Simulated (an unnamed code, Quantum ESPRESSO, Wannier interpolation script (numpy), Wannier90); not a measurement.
# Ni: anisotropy of the anomalous Hall effect

The moments of Ni are set along different axes. Does the Hall vector follow them, and does its size change?

Method: PBE, plane waves, spinors with spin–orbit coupling; Wannier interpolation on the unnamed code's states.

**What experiment says.** Anomalous Hall conductivity: -646 S/cm (counted along the magnetisation); bulk nickel, as quoted in X. Wang, D. Vanderbilt, J. R. Yates and I. Souza, arXiv:0708.0858 (2007), Table II.

**1. Set-up**

It takes space group Fm-3m (No. 225, cubic). The conventional cell has a = 3.524 Å, b = 3.524 Å, c = 3.524 Å, α = 90.00°, β = 90.00°, γ = 90.00°. Ni has 12 Ni at 2.49 Å nearest.

The cell is taken from the Crystallography Open Database. 

**2. Self-consistent run, the unnamed code**

Anomalous and spin Hall currents need spin–orbit coupling here, so the states are spinors from the start. The run fixes the density and the energy scale for the windows of the Wannier step. With the coupling on, the direction of the moments lowers the symmetry and decides which components may be finite. A path through the zone is solved too, as a test for the model.

Starting order: parallel moments, majority spin along (0.00, 0.00, 1.00).

Contents of input.yaml:

```yaml
crystal:
  lattice:
    - [0.0, 1.761935, 1.761935]
    - [1.761935, 0.0, 1.761935]
    - [1.761935, 1.761935, 0.0]
  atoms:
    - { symbol: Ni, position: [0.0, 0.0, 0.0], spin: 1.0, spin_axis: [0.0, 0.0, 1.0] }
kpoints:
  mp_grid: { grid: [10, 10, 10] }
  band_path:
    path:
      - [0.0, 0.0, 0.0]
      - [0.5, 0.0, 0.5]
      - [0.625, 0.25, 0.625]
      - [0.375, 0.375, 0.75]
      - [0.0, 0.0, 0.0]
      - [0.5, 0.5, 0.5]
    npoints: 15
scf:
  occupations: { method: fermi_dirac, width: 0.05 }
  n_extra_bands: 10
  max_iter: 120
hamiltonian:
  xc: pbe
  pseudopotentials: { kind: nc_fr }
magnetization:
  noncollinear: true
  spin_orbit: true
basis:
  ecutwfc: 1070.0
output:
  write_bands: true
  eigenvalues: true
checkpoint:
  write: ck
```

Started as:

```console
> dft run input.yaml --threads 2 --pin off --max-ram 6144MiB --backend cpu --events-out ev --progress --plain --runs-dir out
```

Numbers of over 12 decimals in the logs are rounded to 6 here.

Output:

```text
Warning: basis.ecutwfc = 1070 eV is below the records' recommended 1333.357926 eV, and the density's cutoff is lower with it unless basis.ecutrho_ratio is high enough to keep the records' density cutoff: compare with a run at a higher cutoff
scf.n_extra_bands = 10 over 18 filled bands (N_el = 18.0): the run solves 28 bands
Engine: dft, aarch64-unknown-linux-gnu
Pseudopotentials: kind: nc_fr
[...]
k-point 0: bands = [... 14 lower, 16.8228, 16.8600, 17.1504, 17.1661, 17.8614, 17.8661, 41.8138, 41.9906, ... 6 higher]
  k-point 1: bands = [... 14 lower, 16.8575, 16.9335, 17.1196, 17.1459, 17.8243, 17.8399, 40.1952, 40.1966, ... 6 higher]
  k-point 2: bands = [... 14 lower, 16.9442, 17.0571, 17.1065, 17.1618, 17.8401, 17.8911, 35.2391, 35.3599, ... 6 higher]
  k-point 101: bands = [... 14 lower, 17.9289, 18.6072, 18.8655, 18.9770, 20.7722, 20.8333, 27.5688, 27.8548, ... 6 higher]
[key lines of the parts left out:]
SCF converged after 13 iterations
Magnetization: |M| = 0.7236 μB,  M = (-0.0000, -0.0000, +0.7236) μB
Free energy (F): -4565.089492 eV
Fermi energy:    18.504599 eV
```

Elapsed: 23 s, on 2 threads of Arm Neoverse V2, shared host; peak memory 0.39 GiB; 45 s of CPU time.

Numbers from this step:

```yaml
fermi_energy: 18.50 eV
magnetization: 0.7236 μB
```

The run ends ferromagnetic, in the typed pattern.

The cutoff lies under the one recommended for these potentials, to save time; total energies need not be converged at it.

**3. Overlaps and projections**

Hall sums need up to millions of k-points, far too many to solve directly. Wannier functions carry the Hamiltonian from a coarse mesh to any point. States in the frozen window are kept exactly on the mesh, and the wide outer window gives the s and p orbitals states to project on.

Trial orbitals: Ni 4s, Ni 4p and Ni 3d (18 spinor functions). The windows are counted from the Fermi energy of the run before: outer to 48.0 eV above it, frozen to 3.0 eV.

input.yaml, the sections that differ from step 2:

```yaml
kpoints:
  mp_grid: { grid: [10, 10, 10] }
checkpoint:
  read: ck
  post_process_only: true
output:
  wannier:
    kmesh: [7, 7, 7]
    projections:
      - { species: Ni, l: s, shell: 4 }
      - { species: Ni, l: p, shell: 4 }
      - { species: Ni, l: d, shell: 3 }
    seedname: w
    disentanglement:
      window: [9.21, 66.5]
      frozen_window: [9.21, 21.5]
      conv_tol: 1.0e-07
      mix: 1.0
    minimise: true
    conv_tol: 1.0e-05
    max_iter: 1500
    write_tb: true
    ahc: { kmesh: [21, 21, 21], sigma_tolerance_s_per_cm: 10.0 }
# crystal, scf, hamiltonian, magnetization, basis: as in step 2
```

Output:

```text
[...]
Ni: the file doesn't list 4p, so it is added from the neutral free atom
[...]
Crystal: 1 atoms, lattice volume = 10.940 Å³
Basis set: ecut = 1070 eV, 893 PW (Γ)
Bands: 28, of which v1, the nominal top of the filled ones, is band 18 counted from 1 (17 counted from 0)
Symmetry: 8 space group operations + 8 with time reversal
[...]
k-points: 102 of 1000 (time reversal used)
[...]
WARN: <dir> 2524 periodic images of 2524 elements of H(R) lie 4.88e-4 to 1.95e-3 Å beyond their element's nearest image, near the 9.77e-4 Å window within which an element is shared among its images; whether they share it moves the interpolated H(k) by 2.0e-2 eV (Frobenius norm, root mean square over the Brillouin zone); at the model's own mesh points H(k) does not change
[key lines of the parts left out:]
Magnetization: |M| = 0.7236 μB,  M = (+0.0000, -0.0000, +0.7236) μB
Free energy (F): -4565.089492 eV
Fermi energy:    18.504599 eV
```

Run time: 2.7 min. Hardware: 2 threads; peak memory 1 GiB.

This step gave:

```
gauge-invariant spread                         : 9.517 Å²
total spread                                   : 12.21 Å²
line searches of the spread                    : 48
subspace iterations                            : 41
mean miss of frozen states between mesh points : 0.007136 eV
```

The run warns that some states missed the solver's threshold; the test on the path below shows whether that reached the model.

**4. Sums over the zone**

The Berry curvature peaks sharply where spin–orbit coupling splits states near the Fermi energy, so the sum is repeated on finer meshes, and a temperature smooths the occupation step.

A script picks the subspace from the projections, lowers the spread by a short descent, and takes spin and orbital operators from the orthonormalised projections. Pairs of states closer than 0.02 eV are damped in the spin and orbital sums (the key broadening serves the optics alone). Meshes are rounded to multiples of the Wannier mesh, and the results are averaged over the point group, which imposes its zeros and equalities. The tops of the windows are set anew from the energies on the Wannier mesh. The key l_leaves_out drops the listed p shells from the orbital operator. Vectors are given as (σ_yz, σ_zx, σ_xy). The axis is that of the majority spin, which the programs print as a positive magnetization (up less down electrons); the magnetic moment of electrons points against their spin, so papers that count along it give the other sign.

Contents of berry.in:

```
seed = w
model = projections
fermi_energy = 18.50460
temperature = 100
threads = 2
electrons = 10
moments = 0.000 0.000 0.737
meshes = 35 35 35  70 70 70  105 105 105
reduce_mesh = true
outer_window = 9.21 59.97
frozen_window = 9.21 21.50
subspace_iterations = 15
spread_steps = 150
start = atomic
l_leaves_out = 2  # p shells of the metals
broadening = 0.1
plane = -0.5 -0.5 -0.0  1 0 0  0 1 0
plane_points = 61
node_window = 0.2
node_mesh = 14
tight_binding_limit = true
bands_file = bands.tsv
path = 0 0 0  0.5 0 0.5  0.625 0.25 0.625  0.375 0.375 0.75  0 0 0  0.5 0.5 0.5
check_window = 1.5
```

Started as:

```console
> python berry.py berry.in
```

Output:

```text
Wannier interpolation of Berry-phase quantities

 bands 46, functions 18, k-points 343 (7 7 7), neighbours 8
 states in the outer window: 22 to 36; frozen: 10 to 12
 subspace: Omega_I = 10.5039 A^2 after 15 iterations; least singular value of the projections 8.38e-02; spread descent 16 steps; share on the trial orbitals 0.9931
 total spread 17.1155 A^2
   n      centre (A)                     spread (A^2)
   1    0.0000    0.0000    0.0000     1.3766
   2    0.0000    0.0000    0.0000     1.3878
   3    0.0000    0.0000    0.0000     1.7118
   4    0.0000    0.0000    0.0000     1.7267
   5    0.0000    0.0000    0.0000     1.7118
   6    0.0000    0.0000    0.0000     1.7267
[...]
sums are averaged over 16 operations of the point group (8 with time reversal)
 Fermi level of the model for 10 electrons at 100 K: 18.5226 eV (+18 meV from the typed one)

 bands on the path within 1.5 eV of the Fermi level: miss against the run's own, r.m.s. 12.5 meV, largest 102 meV (720 levels)
 model ready after 10 s

 anomalous Hall conductivity at the Fermi level (S/cm)
   mesh            T = 0: yz          zx          xy    |  T: yz          zx          xy       seconds   points summed
   35   35   35          0.0         0.0      2498.7  |         0.0         0.0      2405.7      10.2     42875
   70   70   70          0.0         0.0      2884.3  |         0.0         0.0      2796.9       8.4     34986
  105  105  105          0.0         0.0      2305.9  |         0.0         0.0      2347.5      23.5     98784
 mesh 35 35 35: spin Hall z:xy x:yz y:zx    1386.5    2206.4    2008.6; orbital    1341.8    1427.9    1275.7; Nernst   0.000   0.000   2.221
 mesh 70 70 70: spin Hall z:xy x:yz y:zx    1533.2    2109.9    1905.6; orbital    1379.5    1396.1    1064.3; Nernst   0.000   0.000   4.899
 mesh 105 105 105: spin Hall z:xy x:yz y:zx    1359.8    2208.0    1987.7; orbital    1343.6    1412.6    1205.0; Nernst   0.000   0.000   0.595
 without the off-diagonal position elements, mesh 70 70 70, at T:         0.0         0.0      2796.4
 largest part removed by the averaging on the shifted mesh 35 35 35 (noise of model and mesh): ahc 77, shc 49, ohc 108

 at the Fermi level, T = 100 K: states below 10.001, density of states 1.630 /eV a cell
 anomalous Nernst conductivity yz zx xy (A/(m K)):     0.000     0.000     0.595
 plasma energies xx yy zz (eV):    6.782    6.782    6.736
 spin moment of the model (muB):    0.000    0.000    0.675
 orbital moment about the atoms (muB):   0.0000   0.0000   0.0560
 spin Hall conductivity ((hbar/e) S/cm); rows current, columns field
   x         0.0        0.0        0.0
             0.0        0.0     2208.0
             0.0    -1987.7        0.0
   y         0.0        0.0    -2208.0
             0.0        0.0        0.0
          1987.7        0.0        0.0
   z         0.0     1359.8        0.0
         -1359.8        0.0        0.0
             0.0        0.0        0.0
 orbital (atom-centred) Hall conductivity ((hbar/e) S/cm); rows current, columns field
   x         0.0        0.0        0.0
             0.0        0.0     1412.6
             0.0    -1205.0        0.0
   y         0.0        0.0    -1412.6
             0.0        0.0        0.0
          1205.0        0.0        0.0
   z         0.0     1343.6        0.0
         -1343.6        0.0        0.0
             0.0        0.0        0.0
[...]
curvature map on 61 x 61 points: largest |Omega| x y z (A^2)     6645.8     6645.8     2243.0

 touching points of neighbouring bands within 0.2 eV: 34 found (7 s; the search isn't exhaustive)
    k (fractional)              lower band  E-EF (eV)  Chern number
   0.1043   0.1043  -0.2642       11      -0.021 line or unresolved
   0.4656   0.4666  -0.0678        8       0.026 line or unresolved
  -0.1043  -0.1043   0.2642       11      -0.021 line or unresolved
  -0.3556  -0.3556   0.0000       11      -0.068       -1
   0.3556   0.3556   0.0000       11      -0.068       +1
   0.3685   0.3685   0.2642       11      -0.021 line or unresolved
  -0.3685  -0.3685  -0.2642       11      -0.021 line or unresolved
  -0.1043  -0.3685   0.0000       11      -0.021 line or unresolved
  -0.3685  -0.1043   0.0000       11      -0.021 line or unresolved
   0.3774  -0.0098   0.3872       10       0.076       -1
  -0.0098   0.3774   0.3872       10       0.076       -1
   0.1043   0.3685   0.0000       11      -0.021 line or unresolved
   0.3685   0.1043   0.0000       11      -0.021 line or unresolved
   0.3759   0.3759   0.0000       10      -0.032       -1
   0.4655  -0.4667  -0.0013        8       0.026 line or unresolved
  -0.4667   0.4655  -0.0013        8       0.026 line or unresolved
  -0.3540  -0.0603  -0.4143        9      -0.186 line or unresolved
  -0.0603  -0.3540  -0.4143        9      -0.186 line or unresolved
   0.4513  -0.0487   0.5000        8       0.011       -1
  -0.0487   0.4513   0.5000        8       0.011       -1
   0.0487  -0.4513   0.5000        8       0.011       +1
  -0.4513   0.0487   0.5000        8       0.011       +1
   0.4696  -0.4630   0.0066        8       0.026 line or unresolved
  -0.4630   0.4696   0.0066        8       0.026 line or unresolved
  -0.3759  -0.3759   0.0000       10      -0.032       +1
  -0.0346  -0.3984  -0.3873        9      -0.111       -1
  -0.3984  -0.0346  -0.3873        9      -0.111       -1
  -0.0531   0.3611   0.3080        9      -0.144 line or unresolved
   0.3611  -0.0531   0.3080        9      -0.144 line or unresolved
  -0.4693  -0.4632   0.0674        8       0.026 line or unresolved
   0.3528   0.0614   0.4142        9      -0.193 line or unresolved
   0.0614   0.3528   0.4142        9      -0.193 line or unresolved
  -0.0063  -0.3830  -0.3894        8      -0.083 line or unresolved
  -0.3830  -0.0063  -0.3894        8      -0.083 line or unresolved

 done after 66 s
```

It took 66 s on 2 threads; peak memory 0.49 GiB.

The model follows the run's bands within 1.5 eV of the Fermi energy to 12 meV r.m.s. and 102 meV at worst, inside the 50 and 400 meV that were set as limits.

On the meshes from coarse to fine the Hall conductivity along the spin axis at 100 K reads 2406, 2797 and 2347 S/cm. The last step changes it by about 19 %, so the sum is not converged.

On the meshes from coarse to fine the spin Hall component z:xy at 100 K reads 1386, 1533 and 1360 (hbar/e) S/cm. The last step changes it by about 13 %, so the sum is not converged.

T = 100 K, mesh [105, 105, 105]. Table of anomalous Hall conductivity, xy by shift of the Fermi energy, zero at the neutral filling:

```csv
shift of the Fermi energy (eV),"anomalous Hall conductivity, xy (S/cm)"
-1.50,-1350
-1.40,-417
-1.35,-458
-1.25,-668
-1.20,-876
-1.10,-1250
-1.00,-1768
-0.95,-2075
-0.85,-2824
-0.75,-2734
-0.70,-2548
-0.60,-736
-0.55,-552
-0.45,-248
-0.35,-87.9
-0.30,58.8
-0.20,398
-0.10,1345
-0.05,2441
0.00,2348
0.05,1916
0.10,1453
0.20,1330
0.30,836
0.35,637
0.45,321
0.55,239
0.60,213
0.70,169
0.75,152
0.85,126
0.95,106
1.00,97.5
1.10,83.8
1.20,72.8
1.25,67.9
1.35,59.9
1.40,56.3
1.50,50.1
```

T = 100 K, mesh [105, 105, 105]. The spin Hall conductivity, z:xy by shift of the Fermi energy, zero at the neutral filling:

shift of the Fermi energy (eV), spin Hall conductivity, z:xy ((hbar/e) S/cm) and a bar from the least value:
```
    -1.50       -596 
    -1.35       -493 ##
    -1.20       -221 ######
    -1.05        -55 ########
    -0.95        590 ##################
    -0.80       1321 #############################
    -0.65        338 ##############
    -0.50        245 #############
    -0.35        303 ##############
    -0.20        504 #################
    -0.05       1307 #############################
     0.00       1360 ##############################
     0.05       1181 ###########################
     0.20        879 #######################
     0.35        441 ################
     0.50        241 #############
     0.65        183 ############
     0.80        148 ###########
     0.95        123 ###########
     1.05        110 ###########
     1.20         95 ###########
     1.35         83 ##########
     1.50         73 ##########
```

**5. SCF on spinors, the unnamed code**

The moments are set along another axis, and the chain is run anew.

Starting order: parallel moments, majority spin along (0.58, 0.58, 0.58).

input.yaml, the sections that differ from step 3:

```yaml
crystal:
  lattice:
    - [0.0, 1.761935, 1.761935]
    - [1.761935, 0.0, 1.761935]
    - [1.761935, 1.761935, 0.0]
  atoms:
    - { symbol: Ni, position: [0.0, 0.0, 0.0], spin: 1.0, spin_axis: [0.57735027, 0.57735027, 0.57735027] }
kpoints:
  mp_grid: { grid: [10, 10, 10] }
  band_path:
    path:
      - [0.0, 0.0, 0.0]
      - [0.5, 0.0, 0.5]
      - [0.625, 0.25, 0.625]
      - [0.375, 0.375, 0.75]
      - [0.0, 0.0, 0.0]
      - [0.5, 0.5, 0.5]
    npoints: 15
output:
  write_bands: true
  eigenvalues: true
checkpoint:
  write: ck
# scf, hamiltonian, magnetization, basis: as in step 3
```

Started as:

```console
> dft run input.yaml --threads 2 --pin off --max-ram 6144MiB --backend cpu --events-out ev --progress --plain --runs-dir out
```

Output:

```text
[...]
Crystal: 1 atoms, lattice volume = 10.940 Å³
Basis set: ecut = 1070 eV, 893 PW (Γ)
Bands: 28, of which v1, the nominal top of the filled ones, is band 18 counted from 1 (17 counted from 0)
Symmetry: 6 space group operations + 6 with time reversal
[...]
k-points: 116 of 1000 (time reversal used)
[...]
k-point 0: bands = [... 14 lower, 16.8040, 16.8708, 17.1572, 17.1592, 17.8638, 17.8638, 41.8138, 41.9906, ... 6 higher]
  k-point 1: bands = [... 14 lower, 16.8678, 16.9222, 17.1264, 17.1405, 17.8279, 17.8365, 40.1952, 40.1966, ... 6 higher]
  k-point 2: bands = [... 14 lower, 16.9676, 17.0355, 17.1169, 17.1503, 17.8519, 17.8812, 35.2391, 35.3599, ... 6 higher]
  k-point 115: bands = [... 14 lower, 17.7222, 17.8181, 18.0324, 18.1107, 18.6423, 18.7245, 24.0027, 24.4939, ... 6 higher]
[key lines of the parts left out:]
SCF converged after 13 iterations
Magnetization: |M| = 0.7237 μB,  M = (+0.4178, +0.4178, +0.4178) μB
Free energy (F): -4565.089489 eV
Fermi energy:    18.504603 eV
```

Run time: 25 s. Hardware: 2 threads; peak memory 0.41 GiB; 49 s of CPU time.

Numbers from this step:

```yaml
fermi_energy: 18.50 eV
magnetization: 0.7237 μB
```

The run ends ferromagnetic, in the typed pattern.

**6. The Wannier set**

The Wannier step is made anew for this run.

Trial orbitals: Ni 4s, Ni 4p and Ni 3d (18 spinor functions). The windows are counted from the Fermi energy of the run before: outer to 48.0 eV above it, frozen to 3.0 eV.

input.yaml, the sections that differ from step 5:

```yaml
kpoints:
  mp_grid: { grid: [10, 10, 10] }
checkpoint:
  read: ck
  post_process_only: true
output:
  wannier:
    kmesh: [7, 7, 7]
    projections:
      - { species: Ni, l: s, shell: 4 }
      - { species: Ni, l: p, shell: 4 }
      - { species: Ni, l: d, shell: 3 }
    seedname: w
    disentanglement:
      window: [9.21, 66.5]
      frozen_window: [9.21, 21.5]
      conv_tol: 1.0e-07
      mix: 1.0
    minimise: true
    conv_tol: 1.0e-05
    max_iter: 1500
    write_tb: true
    ahc: { kmesh: [21, 21, 21], sigma_tolerance_s_per_cm: 25.0 }
# crystal, scf, hamiltonian, magnetization, basis: as in step 5
```

Output:

```text
[...]
Ni: the file doesn't list 4p, so it is added from the neutral free atom
[...]
Crystal: 1 atoms, lattice volume = 10.940 Å³
Basis set: ecut = 1070 eV, 893 PW (Γ)
Bands: 28, of which v1, the nominal top of the filled ones, is band 18 counted from 1 (17 counted from 0)
Symmetry: 6 space group operations + 6 with time reversal
[...]
k-points: 116 of 1000 (time reversal used)
[...]
k-point 0: bands = [... 14 lower, 16.8040, 16.8708, 17.1572, 17.1592, 17.8638, 17.8638, 41.8138, 41.9906, ... 6 higher]
  k-point 1: bands = [... 14 lower, 16.8678, 16.9222, 17.1264, 17.1405, 17.8279, 17.8365, 40.1952, 40.1966, ... 6 higher]
  k-point 2: bands = [... 14 lower, 16.9676, 17.0355, 17.1169, 17.1503, 17.8519, 17.8812, 35.2391, 35.3599, ... 6 higher]
  k-point 115: bands = [... 14 lower, 17.7222, 17.8181, 18.0324, 18.1107, 18.6423, 18.7245, 24.0027, 24.4939, ... 6 higher]
[...]
[key lines of the parts left out:]
Magnetization: |M| = 0.7237 μB,  M = (+0.4178, +0.4178, +0.4178) μB
Free energy (F): -4565.089489 eV
Fermi energy:    18.504603 eV
```

It took 1.8 min on 2 threads; peak memory 1 GiB; 3.5 min of CPU time.

Read from the output:

```yaml
gauge_invariant_spread: 9.513 Å²
total_spread: 12.21 Å²
line_searches_of_the_spread: 50
subspace_iterations: 41
mean_miss_of_frozen_states_between_mesh_points: 0.007138 eV
```

The run warns that some states missed the solver's threshold; the test on the path below shows whether that reached the model.

[end of part 1 of 2]

[Logs and program files are shortened in this print: banners, set-up blocks, solver, clock and traceback lines can be left out without a mark of their own.]

[Logs are printed without paths, hosts, clocks, repeated set-up lines and the standing remarks that a program may print on its own settings, such as how far it seeks lower states.]

[Hosts, paths, dates, database ids (printed as entryN), source tags and the programs' standing remarks are cut or masked in the printed files.]

[Where a cell is said to come from a database of computed structures, the database is the Materials Project.]

[Lattice constants of own cells that a recipe calls measured were typed without a cited source.]

[This study's Quantum ESPRESSO runs used version 7.5.]
